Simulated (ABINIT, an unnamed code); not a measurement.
# Quasiparticle gap of BaO (Fm-3m) in ABINIT, part 2 of 3

Wanted: ground state, empty states, screening and self-energy for BaO (Fm-3m).

ABINIT 10.8.3.22 (patched build); LDA and many-body steps on it, plane waves. Known limits of the many-body steps: not at the basis limit; no spin-orbit coupling; coarse k mesh.

So far. Step 2 (Ground state): The gap is direct, at (0.500, 0.500, 0.000).

The database entry behind the starting cell differs from later determinations by our own check (about 0.7 % short), so it need not match the best structure at ambient conditions.

## 3. Bands along the symmetry lines

Level of this step: DFT, LDA, plane waves, norm-conserving pseudopotentials (ABINIT).

The cheap functional maps the bands first; the places of the edges decide which points the dearer methods must see.

File run.abi:

```
acell 3*1.0 Angstrom
rprim 
  -0.000000000000 2.750000000000 2.750000000000
  2.750000000000 -0.000000000000 2.750000000000
  2.750000000000 2.750000000000 -0.000000000000
ntypat 2
znucl 56 8
natom 2
typat 1 2
xred 
  0.000000000000 0.000000000000 0.000000000000
  0.500000000000 0.500000000000 0.500000000000
pp_dirpath "pseudos"
pseudos "Ba.upf, O.upf"
ecut 36
iscf -2
irdden 1
kptopt 0
nkpt 50
kpt 
  0.00000000 0.00000000 0.00000000
  0.06250000 0.00000000 0.06250000
  0.12500000 0.00000000 0.12500000
  0.18750000 0.00000000 0.18750000
  0.25000000 0.00000000 0.25000000
  0.31250000 0.00000000 0.31250000
  0.37500000 0.00000000 0.37500000
  0.43750000 0.00000000 0.43750000
  0.50000000 0.00000000 0.50000000
  0.51562500 0.03125000 0.51562500
  0.53125000 0.06250000 0.53125000
  0.54687500 0.09375000 0.54687500
  0.56250000 0.12500000 0.56250000
  0.57812500 0.15625000 0.57812500
  0.59375000 0.18750000 0.59375000
  0.60937500 0.21875000 0.60937500
  0.62500000 0.25000000 0.62500000
  0.37500000 0.37500000 0.75000000
  0.32812500 0.32812500 0.65625000
  0.28125000 0.28125000 0.56250000
  0.23437500 0.23437500 0.46875000
  0.18750000 0.18750000 0.37500000
  0.14062500 0.14062500 0.28125000
  0.09375000 0.09375000 0.18750000
  0.04687500 0.04687500 0.09375000
  0.00000000 0.00000000 0.00000000
  0.06250000 0.06250000 0.06250000
  0.12500000 0.12500000 0.12500000
  0.18750000 0.18750000 0.18750000
  0.25000000 0.25000000 0.25000000
  0.31250000 0.31250000 0.31250000
  0.37500000 0.37500000 0.37500000
  0.43750000 0.43750000 0.43750000
  0.50000000 0.50000000 0.50000000
  0.50000000 0.46875000 0.53125000
  0.50000000 0.43750000 0.56250000
  0.50000000 0.40625000 0.59375000
  0.50000000 0.37500000 0.62500000
  0.50000000 0.34375000 0.65625000
  0.50000000 0.31250000 0.68750000
  0.50000000 0.28125000 0.71875000
  0.50000000 0.25000000 0.75000000
  0.50000000 0.21875000 0.71875000
  0.50000000 0.18750000 0.68750000
  0.50000000 0.15625000 0.65625000
  0.50000000 0.12500000 0.62500000
  0.50000000 0.09375000 0.59375000
  0.50000000 0.06250000 0.56250000
  0.50000000 0.03125000 0.53125000
  0.50000000 0.00000000 0.50000000
istwfk *1
nband 15
nbdbuf 2
tolwfr 1e-08
nstep 40
prtwf 0
prtvol 0
indata_prefix "in"
outdata_prefix "out"
tmpdata_prefix "tmp"
```

Run with:

```console
abinit run.abi > log
```

Numbers of over 12 decimals in the logs are rounded to 6 here.

The log of the run:

```text
.Version 10.8.3.22 of ABINIT. v10.8.2 released Aug 2026.

 Symmetries : space group Fm -3 m (#225); Bravais cF (face-center cubic)
[... echo of the input left out ...]
== DATASET  1 ==================================================================
-   mpi_nproc: 1, omp_nthreads: -1 (-1 if OMP is not activated)

--- !DatasetInfo
iteration_state: {dtset: 1, }
dimensions: {natom: 2, nkpt: 50, mband: 15, nsppol: 1, nspinor: 1, nspden: 1, mpw: 2922, }
cutoff_energies: {ecut:  36.0, pawecutdg:  -1.0, }
electrons: {nelect:   1.60000000E+01, charge:   0.00000000E+00, occopt:   1.00000000E+00, tsmear:   1.00000000E-02, }

 Real(R)+Recip(G) space primitive vectors, cartesian coordinates (Bohr,Bohr^-1):
 R(1)=  0.0000000  5.1967468  5.1967468  G(1)= -0.0962140  0.0962140  0.0962140
 R(2)=  5.1967468  0.0000000  5.1967468  G(2)=  0.0962140 -0.0962140  0.0962140
 R(3)=  5.1967468  5.1967468  0.0000000  G(3)=  0.0962140  0.0962140 -0.0962140
 Unit cell volume ucvol=  2.8068854E+02 bohr^3
 Angles (23,13,12)=  6.00000000E+01  6.00000000E+01  6.00000000E+01 degrees

 getcut: wavevector=  0.0000  0.0000  0.0000  ngfft=  40  40  40
         ecut(hartree)=     36.000   => boxcut(ratio)=   2.01510

--- Pseudopotential description ------------------------------------------------
- Ba Generated using ONCVPSP code by D. R. Hamann
- 56.00000  10.00000  180309                  znucl, zion, pspdat
12 -1012 2 -1 1912                            pspcod,pspxc,lmax,lloc,mmax
     nproj     2     2     2
  pspatm : epsatm=   25.95172157
         --- l  ekb(1:nproj) -->
             0    6.668455    0.685657
             1    5.046948    0.410312
             2    2.551809    0.419281
 pspatm: atomic psp has been read  and splines computed

- O Generated using ONCVPSP code by D. R. Hamann
-  8.00000   6.00000  201201                  znucl, zion, pspdat
12 -1012 2 -1 926                             pspcod,pspxc,lmax,lloc,mmax
     nproj     2     2     1
  pspatm : epsatm=    6.27558587
         --- l  ekb(1:nproj) -->
[...]
2   -1.033686
 pspatm: atomic psp has been read  and splines computed

--------------------------------------------------------------------------------

================================================================================
 prteigrs : about to open file out_EIG
 Non-SCF case, kpt    1 (  0.00000  0.00000  0.00000), residuals and eigenvalues=
  2.93E-09  6.09E-09  1.24E-09  1.20E-09  3.14E-09  2.49E-09  5.38E-09  9.22E-09
  1.06E-09  1.65E-09  4.59E-09  8.47E-09  8.13E-09  9.41E-09  1.49E-09
 -7.4914E-01 -3.4096E-01 -1.7546E-01 -1.7546E-01 -1.7546E-01  1.8349E-01
  1.8349E-01  1.8349E-01  3.2599E-01  3.7068E-01  3.7068E-01  3.7068E-01
[...]
Non-SCF case, kpt    2 (  0.06250  0.00000  0.06250), residuals and eigenvalues=
  2.72E-09  1.42E-09  2.45E-09  4.23E-09  6.96E-09  3.07E-09  1.90E-09  1.76E-09
[...]
2.81E-09  4.53E-09  3.23E-09  5.36E-09  8.30E-09  1.28E-09  2.20E-09  5.94E-09
  3.90E-09  5.86E-09  5.83E-09  6.80E-09  2.43E-09  3.01E-09  9.98E-09
[...]
Non-SCF case, kpt   49 (  0.50000  0.03125  0.53125), residuals and eigenvalues=
[...]
Non-SCF case, kpt   50 (  0.50000  0.00000  0.50000), residuals and eigenvalues=
[...]
-7.3595E-01 -3.4828E-01 -2.3512E-01 -1.9901E-01 -1.9901E-01  1.9206E-01
  1.9206E-01  2.0015E-01  2.6634E-01  4.2303E-01  5.3345E-01  5.3729E-01
[...]
--- !ResultsGS
iteration_state: {dtset: 1, }
comment   : Summary of ground state results
lattice_vectors:
- [ -0.0000000,   5.1967468,   5.1967468, ]
- [  5.1967468,  -0.0000000,   5.1967468, ]
- [  5.1967468,   5.1967468,  -0.0000000, ]
lattice_lengths: [   7.34931,    7.34931,    7.34931, ]
lattice_angles: [ 60.000,  60.000,  60.000, ] # degrees, (23, 13, 12)
lattice_volume:   2.8068854E+02
convergence: {deltae:  0.000E+00, res2:  0.000E+00, residm:  9.918E-09, diffor:  0.000E+00, }
etotal    :  -4.47870849E+01
entropy   :   0.00000000E+00
fermie    :   2.00147958E-01
cartesian_stress_tensor: null
pressure_GPa: null
xred      :
- [  0.0000E+00,   0.0000E+00,   0.0000E+00, Ba]
- [  5.0000E-01,   5.0000E-01,   5.0000E-01,  O]
cartesian_forces: null
force_length_stats: {min: null, max: null, mean: null, }

 Integrated electronic density in atomic spheres:
 ------------------------------------------------
 Atom  Sphere_radius  Integrated_density
[...]
================================================================================

 ----iterations are completed or convergence reached----

 Mean square residual over all n,k,spin=   44.688E-10; max=  99.177E-10
 reduced coordinates (array xred) for    2 atoms
       0.000000000000      0.000000000000      0.000000000000
       0.500000000000      0.500000000000      0.500000000000

 cartesian coordinates (angstrom) at end:
    1      0.000000     0.000000     0.000000
    2      2.750000     2.750000     2.750000
 length scales=  1.889726125908  1.889726125908  1.889726125908 bohr
              =  1.000000000000  1.000000000000  1.000000000000 angstroms
 prteigrs : about to open file out_EIG
 Eigenvalues (hartree) for nkpt=  50  k points:
 kpt#   1, nband= 15, wtk=  1.00000, kpt=  0.0000  0.0000  0.0000 (reduced coord)
[...]
kpt#   2, nband= 15, wtk=  1.00000, kpt=  0.0625  0.0000  0.0625 (reduced coord)
[...]
kpt#   3, nband= 15, wtk=  1.00000, kpt=  0.1250  0.0000  0.1250 (reduced coord)
[...]
kpt#  49, nband= 15, wtk=  1.00000, kpt=  0.5000  0.0313  0.5313 (reduced coord)
  -0.73594   -0.34863   -0.23482   -0.19941   -0.19819    0.19013    0.19182    0.19995
   0.26830    0.42467    0.52495    0.53444    0.56743    0.57859    0.68642
 kpt#  50, nband= 15, wtk=  1.00000, kpt=  0.5000  0.0000  0.5000 (reduced coord)
  -0.73595   -0.34828   -0.23512   -0.19901   -0.19901    0.19206    0.19206    0.20015
   0.26634    0.42303    0.53345    0.53729    0.56740    0.56740    0.69560

== END DATASET(S) ==============================================================
================================================================================

 -outvars: echo values of variables after computation  --------
            nband          15
             nkpt          50
          spgroup         225
 [... the other variables as echoed above ...]

 Calculation completed.
```

This step gave:

```
gap                        : 1.801 eV
k of the valence top       : 0.5, 0, 0.5
k of the conduction bottom : 0.5, 0, 0.5
least direct gap           : 1.801 eV
```

The gap is 1.801 eV, as in the run before at this level.

Electronic bands along the path, in eV, zero at the top of the highest filled band; v1 is the highest filled band, c1 the lowest empty one:

| point | v4 | v3 | v2 | v1 | c1 | c2 | c3 | c4 |
| --- | --- | --- | --- | --- | --- | --- | --- | --- |
| Γ | -10.22 | -0.45 | -0.45 | -0.45 | 3.42 | 4.64 | 4.64 | 4.64 |
| halfway | -10.50 | -1.46 | -0.42 | -0.42 | 2.82 | 5.17 | 6.93 | 6.93 |
| X | -10.86 | -0.22 | -0.22 | 0.00 | 1.80 | 6.06 | 9.07 | 9.17 |
| halfway | -10.81 | -0.48 | -0.40 | -0.04 | 2.21 | 6.40 | 7.88 | 9.27 |
| U | -10.69 | -1.02 | -0.82 | -0.16 | 3.28 | 6.49 | 7.12 | 8.71 |
| jump to K | -10.69 | -1.02 | -0.82 | -0.16 | 3.28 | 6.49 | 7.12 | 8.71 |
| halfway | -10.26 | -1.68 | -1.39 | -0.50 | 4.21 | 5.55 | 5.78 | 6.87 |
| Γ | -10.22 | -0.45 | -0.45 | -0.45 | 3.42 | 4.64 | 4.64 | 4.64 |
| halfway | -10.29 | -1.44 | -1.08 | -1.08 | 4.35 | 5.70 | 5.74 | 5.74 |
| L | -10.35 | -2.15 | -1.60 | -1.60 | 4.87 | 7.23 | 7.23 | 7.96 |
| halfway | -10.32 | -1.66 | -1.00 | -0.93 | 4.76 | 5.37 | 7.93 | 7.97 |
| W | -10.27 | -1.45 | -0.23 | -0.23 | 4.49 | 4.49 | 6.98 | 9.92 |
| halfway | -10.57 | -0.87 | -0.28 | -0.08 | 2.58 | 6.58 | 6.97 | 9.46 |
| X | -10.86 | -0.22 | -0.22 | 0.00 | 1.80 | 6.06 | 9.07 | 9.17 |

The electronic bands as a text plot (rows in eV, shown from -8.0 to 7.0 only):

```
    6.7 |+    ++       ++++   +++     ++     +++  ++      +++++
    6.1 |    +    +++++         +++          ++     ++         ++
    5.4 |  ++ ++++         ++++++++++      ++         +     +
    4.8 |++  +              ++   +++++++++++   +++++++++++ +
    4.2 | +++              +  +++++++    ++++++           ++
    3.6 |++  +            +          ++++                   +
    2.9 |     ++         +
    2.3 |       +++    ++                                    +++
    1.7 |          ++++                                         +
    1.1 |
    0.4 |
   -0.2 |***********************   *****                *********
   -0.8 | *       *     ***     ******  *****         **     **
   -1.4 |  *******         ********        ******************
   -2.1 |                     **               *******
   -2.7 |
   -3.3 |
   -3.9 |
   -4.6 |
   -5.2 |
   -5.8 |
   -6.4 |
   -7.1 |
   -7.7 |
         Γ           X  U|K            Γ         L        W     X
```

## 4. Empty states on the mesh, 4×4×4 mesh, 112 bands

The sums over transitions need many empty states on a uniform mesh; this step solves for them.

File run.abi:

```
acell 3*1.0 Angstrom
rprim 
  -0.000000000000 2.750000000000 2.750000000000
  2.750000000000 -0.000000000000 2.750000000000
  2.750000000000 2.750000000000 -0.000000000000
ntypat 2
znucl 56 8
natom 2
typat 1 2
xred 
  0.000000000000 0.000000000000 0.000000000000
  0.500000000000 0.500000000000 0.500000000000
pp_dirpath "pseudos"
pseudos "Ba.upf, O.upf"
ecut 36
ngkpt 4 4 4
nshiftk 1
shiftk 0 0 0
kptopt 1
chksymbreak 0
iscf -2
irdden 1
istwfk *1
nband 112
nbdbuf 10
tolwfr 1e-09
nstep 60
prtvol 0
indata_prefix "in"
outdata_prefix "out"
tmpdata_prefix "tmp"
```

Run with:

```console
abinit run.abi > log
```

The log of the run:

```text
.Version 10.8.3.22 of ABINIT. v10.8.2 released Aug 2026.

 Symmetries : space group Fm -3 m (#225); Bravais cF (face-center cubic)
[... echo of the input left out ...]
== DATASET  1 ==================================================================
-   mpi_nproc: 1, omp_nthreads: -1 (-1 if OMP is not activated)

--- !DatasetInfo
iteration_state: {dtset: 1, }
dimensions: {natom: 2, nkpt: 8, mband: 112, nsppol: 1, nspinor: 1, nspden: 1, mpw: 2914, }
cutoff_energies: {ecut:  36.0, pawecutdg:  -1.0, }
electrons: {nelect:   1.60000000E+01, charge:   0.00000000E+00, occopt:   1.00000000E+00, tsmear:   1.00000000E-02, }

 Real(R)+Recip(G) space primitive vectors, cartesian coordinates (Bohr,Bohr^-1):
 R(1)=  0.0000000  5.1967468  5.1967468  G(1)= -0.0962140  0.0962140  0.0962140
 R(2)=  5.1967468  0.0000000  5.1967468  G(2)=  0.0962140 -0.0962140  0.0962140
 R(3)=  5.1967468  5.1967468  0.0000000  G(3)=  0.0962140  0.0962140 -0.0962140
 Unit cell volume ucvol=  2.8068854E+02 bohr^3
 Angles (23,13,12)=  6.00000000E+01  6.00000000E+01  6.00000000E+01 degrees

 getcut: wavevector=  0.0000  0.0000  0.0000  ngfft=  40  40  40
         ecut(hartree)=     36.000   => boxcut(ratio)=   2.01510

--- Pseudopotential description ------------------------------------------------
- Ba Generated using ONCVPSP code by D. R. Hamann
- 56.00000  10.00000  180309                  znucl, zion, pspdat
12 -1012 2 -1 1912                            pspcod,pspxc,lmax,lloc,mmax
     nproj     2     2     2
  pspatm : epsatm=   25.95172157
         --- l  ekb(1:nproj) -->
             0    6.668455    0.685657
             1    5.046948    0.410312
             2    2.551809    0.419281
 pspatm: atomic psp has been read  and splines computed

- O Generated using ONCVPSP code by D. R. Hamann
-  8.00000   6.00000  201201                  znucl, zion, pspdat
12 -1012 2 -1 926                             pspcod,pspxc,lmax,lloc,mmax
     nproj     2     2     1
  pspatm : epsatm=    6.27558587
         --- l  ekb(1:nproj) -->
[...]
2   -1.033686
 pspatm: atomic psp has been read  and splines computed

--------------------------------------------------------------------------------

================================================================================
 prteigrs : about to open file out_EIG
 Non-SCF case, kpt    1 (  0.00000  0.00000  0.00000), residuals and eigenvalues=
  8.91E-10  1.54E-10  6.23E-11  1.37E-10  4.92E-10  1.09E-10  1.53E-10  3.16E-10
  1.22E-10  9.88E-11  1.10E-10  2.36E-10  5.00E-11  1.76E-10  1.70E-10  8.60E-11
  6.59E-10  9.90E-10  6.87E-11  1.08E-10  5.81E-10  7.21E-11  1.13E-10  5.09E-10
[...]
-7.4914E-01 -3.4096E-01 -1.7546E-01 -1.7546E-01 -1.7546E-01  1.8349E-01
  1.8349E-01  1.8349E-01  3.2599E-01  3.7068E-01  3.7068E-01  3.7068E-01
  4.5780E-01  4.5780E-01  5.3982E-01  8.6013E-01  8.6013E-01  8.6013E-01
[...]
3.3621E+00  3.3676E+00  3.3676E+00  3.3676E+00  3.3936E+00  3.3936E+00
  3.3936E+00  3.3998E+00  3.3998E+00  3.3998E+00  3.5068E+00  3.5068E+00
  3.5204E+00  3.5204E+00  3.5204E+00  3.5216E+00
 prteigrs : prtvol=0 or 1, do not print more k-points.

--- !ResultsGS
iteration_state: {dtset: 1, }
comment   : Summary of ground state results
lattice_vectors:
- [ -0.0000000,   5.1967468,   5.1967468, ]
- [  5.1967468,  -0.0000000,   5.1967468, ]
- [  5.1967468,   5.1967468,  -0.0000000, ]
lattice_lengths: [   7.34931,    7.34931,    7.34931, ]
lattice_angles: [ 60.000,  60.000,  60.000, ] # degrees, (23, 13, 12)
lattice_volume:   2.8068854E+02
convergence: {deltae:  0.000E+00, res2:  0.000E+00, residm:  9.997E-10, diffor:  0.000E+00, }
etotal    :  -4.47870849E+01
entropy   :   0.00000000E+00
fermie    :   2.00147958E-01
cartesian_stress_tensor: null
pressure_GPa: null
xred      :
- [  0.0000E+00,   0.0000E+00,   0.0000E+00, Ba]
- [  5.0000E-01,   5.0000E-01,   5.0000E-01,  O]
cartesian_forces: null
force_length_stats: {min: null, max: null, mean: null, }

 Integrated electronic density in atomic spheres:
 ------------------------------------------------
 Atom  Sphere_radius  Integrated_density
[...]
================================================================================

 ----iterations are completed or convergence reached----

 Mean square residual over all n,k,spin=   33.456E-11; max=  99.971E-11
 reduced coordinates (array xred) for    2 atoms
       0.000000000000      0.000000000000      0.000000000000
       0.500000000000      0.500000000000      0.500000000000

 cartesian coordinates (angstrom) at end:
    1      0.000000     0.000000     0.000000
    2      2.750000     2.750000     2.750000
 length scales=  1.889726125908  1.889726125908  1.889726125908 bohr
              =  1.000000000000  1.000000000000  1.000000000000 angstroms
 prteigrs : about to open file out_EIG
 Eigenvalues (hartree) for nkpt=   8  k points:
 kpt#   1, nband=112, wtk=  0.01563, kpt=  0.0000  0.0000  0.0000 (reduced coord)
[...]
3.36207    3.36760    3.36760    3.36760    3.39364    3.39364    3.39364    3.39984
   3.39984    3.39984    3.50685    3.50685    3.52039    3.52039    3.52039    3.52162
 prteigrs : prtvol=0 or 1, do not print more k-points.

== END DATASET(S) ==============================================================
================================================================================

 -outvars: echo values of variables after computation  --------
            nband         112
             nkpt           8
          spgroup         225
 [... the other variables as echoed above ...]

 Calculation completed.
```

Numbers from this step:

- gap: 1.801 eV
- k of the valence top: 0.5, 0.5, 0
- k of the conduction bottom: 0.5, 0.5, 0
- least direct gap: 1.801 eV
- k points computed: 8
- lowest point of the top converged band, above the valence top: 86.8993 eV

On this mesh the gap is 1.801 eV.

## 5. Screening, 4×4×4 mesh, 102 bands, screening to 176.9 eV

The RPA dielectric matrix is built and inverted for each q.

This step: RPA screening on LDA, plane waves, norm-conserving pseudopotentials.

run.abi, as its differences from that of step 4:

```diff
@@ -20,10 +20,11 @@
 chksymbreak 0
-iscf -2
-irdden 1
 istwfk *1
-nband 112
-nbdbuf 10
-tolwfr 1e-09
-nstep 60
-prtvol 0
+occopt 1
+irdwfk 1
+optdriver 3
+nband 102
+ecuteps 6.5
+inclvkb 2
+awtr 1
+symchi 1
 indata_prefix "in"
```

Run with:

```console
abinit run.abi > log
```

The log of the run:

```text
.Version 10.8.3.22 of ABINIT. v10.8.2 released Aug 2026.

 Symmetries : space group Fm -3 m (#225); Bravais cF (face-center cubic)
[... echo of the input left out ...]
== DATASET  1 ==================================================================
-   mpi_nproc: 1, omp_nthreads: -1 (-1 if OMP is not activated)

--- !DatasetInfo
iteration_state: {dtset: 1, }
dimensions: {natom: 2, nkpt: 8, mband: 102, nsppol: 1, nspinor: 1, nspden: 1, mpw: 2914, }
cutoff_energies: {ecut:  36.0, pawecutdg:  -1.0, }
electrons: {nelect:   1.60000000E+01, charge:   0.00000000E+00, occopt:   1.00000000E+00, tsmear:   1.00000000E-02, }

 SCREENING: Calculation of the susceptibility and dielectric matrices

 Based on a program developped by R.W. Godby, V. Olevano, G. Onida, and L. Reining.
 Incorporated in ABINIT by V. Olevano, G.-M. Rignanese, and M. Torrent.
.Using double precision arithmetic ; gwpc =  8

[... cell and pseudopotentials left out ...]
--------------------------------------------------------------------------------

 ==== K-mesh for the wavefunctions ====
 Number of points in the irreducible wedge :     8
[... list of points left out ...]
 Together with 48 symmetry operations and time-reversal symmetry
 yields    64 points in the full Brillouin Zone.

 ==== Q-mesh for the screening function ====
 Number of points in the irreducible wedge :     8
[... list of points left out ...]
 Together with 48 symmetry operations and time-reversal symmetry
 yields    64 points in the full Brillouin Zone.

 setmesh: FFT mesh size selected  =    30x   30x   30
          total number of points  =        27000

 vcoul_init : cutoff-mode = AUXILIARY_FUNCTION
 q-points for optical limit:   1
     1)      0.000010    0.000020    0.000030

- screening: taking advantage of time-reversal symmetry
- Maximum band index for partially occupied states nbvw = 8
- Remaining bands to be divided among processors   nbcw = 94
- Number of bands treated by each node ~94

 Number of electrons calculated from density =   16.0000; Expected =   16.0000
 average of density, n =  0.057003
 r_s =    1.6119
 omega_plasma =   23.0305 [eV]

 calculating chi0 at frequencies [eV] :
  1    0.000000E+00    0.000000E+00
  2    0.000000E+00    2.303049E+01

--------------------------------------------------------------------------------
  q-point number  1        q = ( 0.000000, 0.000000, 0.000000) [r.l.u.]
--------------------------------------------------------------------------------
[... chi0 elements left out ...]
 For q-point:  0.000010 0.000020 0.000030
  dielectric constant =   4.3411
  dielectric constant without local fields =   4.8318

  Average fulfillment of the sum rule on Im[epsilon] for q-point    1 :     81.48  [%]
[... wings left out ...]
  q-point number  2        q = ( 0.250000, 0.000000, 0.000000) [r.l.u.]
--------------------------------------------------------------------------------
[... chi0 elements left out ...]
  Average fulfillment of the sum rule on Im[epsilon] for q-point    2 :     92.91  [%]

 [... 6 further q-points ...]
```

This step gave:

* ε∞ with local fields, on this mesh, along the program's q direction: 4.341
* the same without local fields: 4.832
* plasma frequency: 23.03 eV
* plane waves in the screening matrix: 229

Local fields lower ε∞ by 10 %. On a Γ-centred mesh this coarse the value itself is usually too large, while a short band sum pulls it down.

[end of part 2 of 3]

[Paths, hosts, dates, memory and timing lines, banners, echoed tables and standing remarks are left out of the program output.]

[Logs are printed without paths, hosts, clocks, repeated set-up lines and the standing remarks that a program may print on its own settings, such as how far it seeks lower states.]

[Runs of the session that timed out or met a known fault of the program may be left out.]

[Hosts, paths, dates, database ids (printed as entryN), source tags and the programs' standing remarks are cut or masked in the printed files.]

[G0W0 gaps are taken among the corrected bands and points alone; a level outside them can change the order at an edge.]

[Where the unnamed code stands beside ABINIT at settings called matched, ABINIT's density can come from a denser mesh and the files from another edition; pairs whose starting gaps differed by over 0.03 eV were left out, so agreement reads better than it is.]
